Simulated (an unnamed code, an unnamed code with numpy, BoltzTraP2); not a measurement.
# BaTe: deformation potentials from strained cells

Wanted: volume and shear deformation potentials of BaTe, with elastic constants from the same runs. The cell was relaxed beforehand at this level; its volume lies 10.0 % under that of the starting entry.

Program: the unnamed code. Level of theory: DFT LDA, scalar-relativistic, plane waves, PAW. Results are calculated unless marked as measured.

Report form: the programs' logs are mostly left out.

## Step 1: The structure

The structure is cubic, space group Pm-3m (No. 221). The conventional cell has a = 4.117 Å, b = 4.117 Å, c = 4.117 Å, α = 90.00°, β = 90.00°, γ = 90.00°. Nearest to Ba lie 8 Te at 3.57 Å. Nearest to Te lie 8 Ba at 3.57 Å. Farther neighbours and most contacts between anions are not listed.

## Step 2: Tight relaxation

The runs that follow take small differences, which need a base closer to rest than an ordinary relaxation gives.

Input file input.yaml:

```yaml
crystal:
  lattice:
    - [4.116680739, 0.0, 0.0]
    - [0.0, 4.116680739, 0.0]
    - [0.0, 0.0, 4.116680739]
  atoms:
    - { symbol: Ba, position: [0.0, 0.0, 0.0] }
    - { symbol: Te, position: [0.5, 0.5, 0.5] }
kpoints:
  mp_grid: { grid: [10, 10, 10] }
hamiltonian:
  xc: lda
scf:
  occupations: { method: fixed }
output:
  forces: true
  stress: true
  eigenvalues: true
relax:
  adjacent_minimum: "off"
  f_tol: 0.001
  max_steps: 60
  cell: { stress_tol: 0.01 }
```

Started as:

```console
dft run input.yaml --threads 2 --pin off --max-ram 5120MiB --backend cpu --events-out ev --progress --plain --runs-dir out
```

Elapsed: 7.8 s, on 2 threads of Arm Neoverse V1, shared host; peak memory 0.38 GiB.

Little changed from the start: no atom moved by 0.005 Å and no cell edge by 0.1 %.

Numbers from this step:

| Quantity | Value |
| --- | --- |
| free energy | -12610.1907 eV |
| pressure | 5.79e-4 GPa |
| energy per atom | -6305.0954 eV |
| volume per atom | 34.84 Å³ |
| VBM k | 0, -0.5, -0.5 |
| CBM k | 0, 0, 0 |
| gap on the ground-state mesh | 0.5344 eV |
| direct gap on the ground-state mesh | 0.8614 eV |

## Step 3: Curvature at the band edges

Central differences along 13 directions give the curvature at each extremum. Two step lengths are used, which the caption names.

Input file input.yaml:

```yaml
crystal:
  lattice:
    - [4.114948555, 0.0, 0.0]
    - [0.0, 4.114948555, 0.0]
    - [0.0, 0.0, 4.114948555]
  atoms:
    - { symbol: Ba, position: [0.0, 0.0, 0.0] }
    - { symbol: Te, position: [0.5, 0.5, 0.5] }
kpoints:
  mp_grid: { grid: [10, 10, 10] }
hamiltonian:
  xc: lda
scf:
  occupations: { method: gaussian, width: 0.01 }
  n_extra_bands: 8
output:
  eigenvalues: true
  eigenstates:
    kpoints:
      - [0.0, 0.0, 0.0]
      - [0.005239315, 0.0, 0.0]
      - [0.0, 0.005239315, 0.0]
      - [0.0, 0.0, 0.005239315]
      - [0.003704755, 0.003704755, 0.0]
      - [0.003704755, -0.003704755, 0.0]
      - [0.003704755, 0.0, 0.003704755]
      - [0.003704755, 0.0, -0.003704755]
      [... 204 more points cut here ...]
checkpoint:
  read: start.run
  write: ck
  compress: false
  write_wavefunctions: false
  write_every: 100000
```

Elapsed: 9.1 s, on 2 threads; peak memory 0.4 GiB; 17 s of CPU time.

Numbers from this step:

```yaml
gap: 0.5344 eV
least_direct_gap_at_the_extrema: 0.8614 eV
```

Principal masses from central differences at 0.008 and 0.03 1/Å; none where several bands meet, where no mass tensor could be fitted or where the gap at the point is too small for a parabola. Band extrema:

```tsv
band	point	k1	k2	k3	valleys in the zone	degeneracy	E - E_VBM (eV)	direct gap there (eV)	m1 (m_e)	m2 (m_e)	m3 (m_e)	DOS mass of one valley (m_e)	conductivity mass (m_e)	non-parabolicity (1/eV)
conduction	Γ	0	0	0	1	2	0.5344	0.8614	-	-	-	-	-	-
conduction	M	0	-0.5	-0.5	3	1	0.867	0.867	0.347	0.347	0.348	0.348	0.348	-
valence	M	0	-0.5	-0.5	3	1	0	0.867	0.118	0.603	0.603	0.35	0.255	0.69
valence	Γ	0	0	0	1	3	-0.327	0.8614	-	-	-	-	-	-
```

The refined gap is 0.534 eV, within a few meV of the value on the ground-state mesh. Spin–orbit coupling is left out, and with these heavy atoms it can move the edges and change the masses.

## Step 4: Strained cell: uniform, +0.5 %

Uniform scaling of the cell gives the volume potentials and the stiffness against it.

The cell differs from the one that the last finished run ended in (a 4.115 → 4.136 Å, b 4.115 → 4.136 Å, c 4.115 → 4.136 Å).

Input file input.yaml:

```yaml
crystal:
  lattice:
    - [4.1355232977, 0.0, 0.0]
    - [0.0, 4.1355232977, 0.0]
    - [0.0, 0.0, 4.1355232977]
  atoms:
    - { symbol: Ba, position: [0.0, 0.0, 0.0] }
    - { symbol: Te, position: [0.5, 0.5, 0.5] }
kpoints:
  mp_grid: { grid: [8, 8, 8] }
hamiltonian:
  xc: lda
scf:
  occupations: { method: gaussian, width: 0.01 }
  n_extra_bands: 7
output:
  forces: true
  stress: true
  eigenvalues: true
  eigenstates:
    kpoints:
      - [0.0, 0.0, 0.0]
      - [0.0, 0.5, 0.5]
      - [0.5, 0.0, 0.5]
      - [0.5, 0.5, 0.0]
      - [0.0, 0.5, 0.5]
      - [0.5, 0.0, 0.5]
      - [0.5, 0.5, 0.0]
  write_potential: true
  volumetric_format: npy
```

Elapsed: 2.6 s, on 2 threads; peak memory 0.35 GiB; 4.9 s of CPU time.

From the run's Fermi level; bands 1 to 13 are filled. Levels at the listed points:

```tsv
k1	k2	k3	band 11 (eV)	band 12 (eV)	band 13 (eV)	band 14 (eV)	band 15 (eV)	band 16 (eV)
0	0	0	-0.6162	-0.6162	-0.6162	0.285	0.285	2.455
0	0.5	0.5	-2.377	-2.377	-0.2851	0.5921	2.374	2.697
0.5	0	0.5	-2.377	-2.377	-0.2851	0.5921	2.374	2.697
0.5	0.5	0	-2.377	-2.377	-0.2851	0.5921	2.374	2.697
0	0.5	0.5	-2.377	-2.377	-0.2851	0.5921	2.374	2.697
0.5	0	0.5	-2.377	-2.377	-0.2851	0.5921	2.374	2.697
0.5	0.5	0	-2.377	-2.377	-0.2851	0.5921	2.374	2.697
```

The pressure is -0.57 GPa.

The run ends at a pressure of -0.57 GPa.

## Step 5: Strained cell: uniform, -0.5 %

The opposite sign, so that central differences cancel the even orders.

The cell differs from the one that the last finished run ended in (a 4.136 → 4.094 Å, b 4.136 → 4.094 Å, c 4.136 → 4.094 Å).

Changes to input.yaml since step 4:

```diff
@@ -2,5 +2,5 @@
   lattice:
-    - [4.1355232977, 0.0, 0.0]
-    - [0.0, 4.1355232977, 0.0]
-    - [0.0, 0.0, 4.1355232977]
+    - [4.0943738122, 0.0, 0.0]
+    - [0.0, 4.0943738122, 0.0]
+    - [0.0, 0.0, 4.0943738122]
   atoms:
```

The job ended after 2.5 s (2 threads; peak memory 0.35 GiB).

From the run's Fermi level; bands 1 to 13 are filled. Levels at the listed points:

```tsv
k1	k2	k3	band 11 (eV)	band 12 (eV)	band 13 (eV)	band 14 (eV)	band 15 (eV)	band 16 (eV)
0	0	0	-0.5697	-0.5697	-0.5697	0.247	0.247	2.695
0	0.5	0.5	-2.373	-2.373	-0.2471	0.606	2.462	2.736
0.5	0	0.5	-2.373	-2.373	-0.2471	0.606	2.462	2.736
0.5	0.5	0	-2.373	-2.373	-0.2471	0.606	2.462	2.736
0	0.5	0.5	-2.373	-2.373	-0.2471	0.606	2.462	2.736
0.5	0	0.5	-2.373	-2.373	-0.2471	0.606	2.462	2.736
0.5	0.5	0	-2.373	-2.373	-0.2471	0.606	2.462	2.736
```

The pressure is 0.63 GPa.

The run ends at a pressure of 0.63 GPa.

## Step 6: Strained cell: along z, +0.5 %

A stretch along z lowers the symmetry: it can split degenerate edges and shift valleys on the z axis against those on x and y.

The cell differs from the one that the last finished run ended in (a 4.094 → 4.115 Å, b 4.094 → 4.115 Å, c 4.094 → 4.136 Å).

Changes to input.yaml since step 5:

```diff
@@ -2,5 +2,5 @@
   lattice:
-    - [4.0943738122, 0.0, 0.0]
-    - [0.0, 4.0943738122, 0.0]
-    - [0.0, 0.0, 4.0943738122]
+    - [4.114948555, 0.0, 0.0]
+    - [0.0, 4.114948555, 0.0]
+    - [0.0, 0.0, 4.1355232977]
   atoms:
```

It took 4.7 s on 2 threads; peak memory 0.38 GiB.

From the run's Fermi level; bands 1 to 13 are filled. Levels at the listed points:

```tsv
k1	k2	k3	band 11 (eV)	band 12 (eV)	band 13 (eV)	band 14 (eV)	band 15 (eV)	band 16 (eV)
0	0	0	-0.6368	-0.5913	-0.5913	0.2639	0.2703	2.528
0	0.5	0.5	-2.391	-2.371	-0.264	0.5848	2.417	2.709
0.5	0	0.5	-2.391	-2.371	-0.264	0.5848	2.417	2.709
0.5	0.5	0	-2.383	-2.383	-0.3056	0.6042	2.358	2.672
0	0.5	0.5	-2.391	-2.371	-0.264	0.5848	2.417	2.709
0.5	0	0.5	-2.391	-2.371	-0.264	0.5848	2.417	2.709
0.5	0.5	0	-2.383	-2.383	-0.3056	0.6042	2.358	2.672
```

At this level the gap is 0.53 eV on the k-mesh of the self-consistent run, which can miss the band edges.

## Step 7: Strained cell: along z, -0.5 %

The same strain reversed: the difference of the two runs gives the linear term.

The cell differs from the one that the last finished run ended in (c 4.136 → 4.094 Å).

Changes to input.yaml since step 6:

```diff
@@ -4,3 +4,3 @@
     - [0.0, 4.114948555, 0.0]
-    - [0.0, 0.0, 4.1355232977]
+    - [0.0, 0.0, 4.0943738122]
   atoms:
```

The job ended after 4.8 s (2 threads; peak memory 0.38 GiB).

From the run's Fermi level; bands 1 to 13 are filled. Levels at the listed points:

```tsv
k1	k2	k3	band 11 (eV)	band 12 (eV)	band 13 (eV)	band 14 (eV)	band 15 (eV)	band 16 (eV)
0	0	0	-0.6136	-0.6136	-0.5673	0.2441	0.2504	2.601
0	0.5	0.5	-2.399	-2.378	-0.2865	0.5951	2.4	2.682
0.5	0	0.5	-2.399	-2.378	-0.2865	0.5951	2.4	2.682
0.5	0.5	0	-2.386	-2.386	-0.2441	0.576	2.459	2.744
0	0.5	0.5	-2.399	-2.378	-0.2865	0.5951	2.4	2.682
0.5	0	0.5	-2.399	-2.378	-0.2865	0.5951	2.4	2.682
0.5	0.5	0	-2.386	-2.386	-0.2441	0.576	2.459	2.744
```

The run ends at a pressure of 0.21 GPa.

## Step 8: Strained cell: shear along [111], +0.5 %

A shear along [111] gives the trigonal potential and C44.

The cell differs from the one that the last finished run ended in (c 4.094 → 4.115 Å, α 90.0 → 89.4°, β 90.0 → 89.4°, γ 90.0 → 89.4°).

Changes to input.yaml since step 7:

```diff
@@ -2,5 +2,5 @@
   lattice:
-    - [4.114948555, 0.0, 0.0]
-    - [0.0, 4.114948555, 0.0]
-    - [0.0, 0.0, 4.0943738122]
+    - [4.114948555, 0.0205747428, 0.0205747428]
+    - [0.0205747428, 4.114948555, 0.0205747428]
+    - [0.0205747428, 0.0205747428, 4.114948555]
   atoms:
```

Elapsed: 4.2 s, on 2 threads; peak memory 0.38 GiB.

From the run's Fermi level; bands 1 to 13 are filled. Levels at the listed points:

```tsv
k1	k2	k3	band 11 (eV)	band 12 (eV)	band 13 (eV)	band 14 (eV)	band 15 (eV)	band 16 (eV)
0	0	0	-0.5946	-0.5946	-0.5923	0.267	0.267	2.57
0	0.5	0.5	-2.396	-2.354	-0.2671	0.598	2.406	2.722
0.5	0	0.5	-2.396	-2.354	-0.2671	0.598	2.406	2.722
0.5	0.5	0	-2.396	-2.354	-0.2671	0.598	2.406	2.722
0	0.5	0.5	-2.396	-2.354	-0.2671	0.598	2.406	2.722
0.5	0	0.5	-2.396	-2.354	-0.2671	0.598	2.406	2.722
0.5	0.5	0	-2.396	-2.354	-0.2671	0.598	2.406	2.722
```

The run ends at a pressure of 0.03 GPa.

## Step 9: Strained cell: shear along [111], -0.5 %

The cell differs from the one that the last finished run ended in (α 89.4 → 90.6°, β 89.4 → 90.6°, γ 89.4 → 90.6°).

Changes to input.yaml since step 8:

```diff
@@ -2,5 +2,5 @@
   lattice:
-    - [4.114948555, 0.0205747428, 0.0205747428]
-    - [0.0205747428, 4.114948555, 0.0205747428]
-    - [0.0205747428, 0.0205747428, 4.114948555]
+    - [4.114948555, -0.0205747428, -0.0205747428]
+    - [-0.0205747428, 4.114948555, -0.0205747428]
+    - [-0.0205747428, -0.0205747428, 4.114948555]
   atoms:
```

It took 4.2 s on 2 threads; peak memory 0.37 GiB.

From the run's Fermi level; bands 1 to 13 are filled. Levels at the listed points:

```tsv
k1	k2	k3	band 11 (eV)	band 12 (eV)	band 13 (eV)	band 14 (eV)	band 15 (eV)	band 16 (eV)
0	0	0	-0.5944	-0.5944	-0.5927	0.267	0.267	2.569
0	0.5	0.5	-2.397	-2.353	-0.2671	0.5981	2.405	2.712
0.5	0	0.5	-2.397	-2.353	-0.2671	0.5981	2.405	2.712
0.5	0.5	0	-2.397	-2.353	-0.2671	0.5981	2.405	2.712
0	0.5	0.5	-2.397	-2.353	-0.2671	0.5981	2.405	2.712
0.5	0	0.5	-2.397	-2.353	-0.2671	0.5981	2.405	2.712
0.5	0.5	0	-2.397	-2.353	-0.2671	0.5981	2.405	2.712
```

The run ends at a pressure of 0.03 GPa.

## Step 10: Deformation potentials

Levels of different cells share no zero. Differences between bands need none; single edges are taken against the potential at the nuclei and a deep semicore band.

This step: DFT LDA, scalar-relativistic, plane waves, PAW (unnamed code with numpy post-processing).

Numbers from this step:

```
bulk modulus                            : 39.9 GPa
conduction volume potential             : 1.543 eV, from the deepest semicore band
valence volume potential                : -0.994 eV, from the deepest semicore band
C11                                     : 91.6 GPa
C12                                     : 14 GPa
C44                                     : 12.2 GPa
volume deformation potential of the gap : 2.538 eV, dE_gap/dlnV
pressure coefficient of the gap         : -63.6 meV/GPa
```

Central differences at +-0.005; hydro per unit volume strain; trig: xy = yz = xz; mean over a degenerate set; potential at the nuclei: smooth potential under a Gaussian of 0.2 Å, mean over atoms; neither reference gives absolute potentials. Deformation, by row:

```tsv
strain	band	point	kx (Å⁻¹)	ky (Å⁻¹)	kz (Å⁻¹)	dE/d(strain), from the electrostatic potential at the nuclei (eV)	the same from the deepest semicore band (eV)	lowest branch less the mean (eV)	highest branch less the mean (eV)
hydro	conduction	Γ	0	0	0	3.255	1.543	0	0
hydro	conduction	M	0	-0.763	-0.763	1.52	-0.192	-	-
hydro	valence	M	0	-0.763	-0.763	0.717	-0.994	-	-
zz	conduction	Γ	0	0	0	3.251	1.512	-0.635	0.635
zz	conduction	M	0	-0.763	-0.763	0.236	-1.503	-	-
zz	conduction	M	-0.763	-0.763	0	4.081	2.342	-	-
zz	valence	M	0	-0.763	-0.763	3.515	1.776	-	-
zz	valence	M	-0.763	-0.763	0	-4.887	-6.626	-	-
trig	conduction	Γ	0	0	0	-0.001	0.014	0	0
trig	conduction	M	0	-0.763	-0.763	-0.009	0.006	-	-
trig	valence	M	0	-0.763	-0.763	-0.007	0.008	-	-
```

One per cent more volume, by uniform scaling, moves the gap of 0.53 eV by +25 meV.

## Step 11: Results

```json
{"bulk modulus": "39.9 GPa", "conduction volume potential": "1.543 eV, from the deepest semicore band", "valence volume potential": "-0.994 eV, from the deepest semicore band", "C11": "91.6 GPa", "C12": "14 GPa", "C44": "12.2 GPa", "volume deformation potential of the gap": "2.538 eV, dE_gap/dlnV", "pressure coefficient of the gap": "-63.6 meV/GPa"}
```

**Reading.** The gap changes by 2.54 eV per unit of uniform volume strain, and by -64 meV per GPa of hydrostatic pressure. Uniform shrinking of the cell narrows the gap. Differences between bands need no reference. Shifts of a single edge depend on the reference, and neither one used here is absolute. Spin–orbit coupling is left out, which can shift and split bands of the heavier elements.

[Launcher and loader lines and one remark on files are left out of these logs.]

[Logs are printed without paths, hosts, clocks, repeated set-up lines and the standing remarks that a program may print on its own settings, such as how far it seeks lower states.]

[Hosts, paths, dates, database ids (printed as entryN), source tags and the programs' standing remarks are cut or masked in the printed files.]
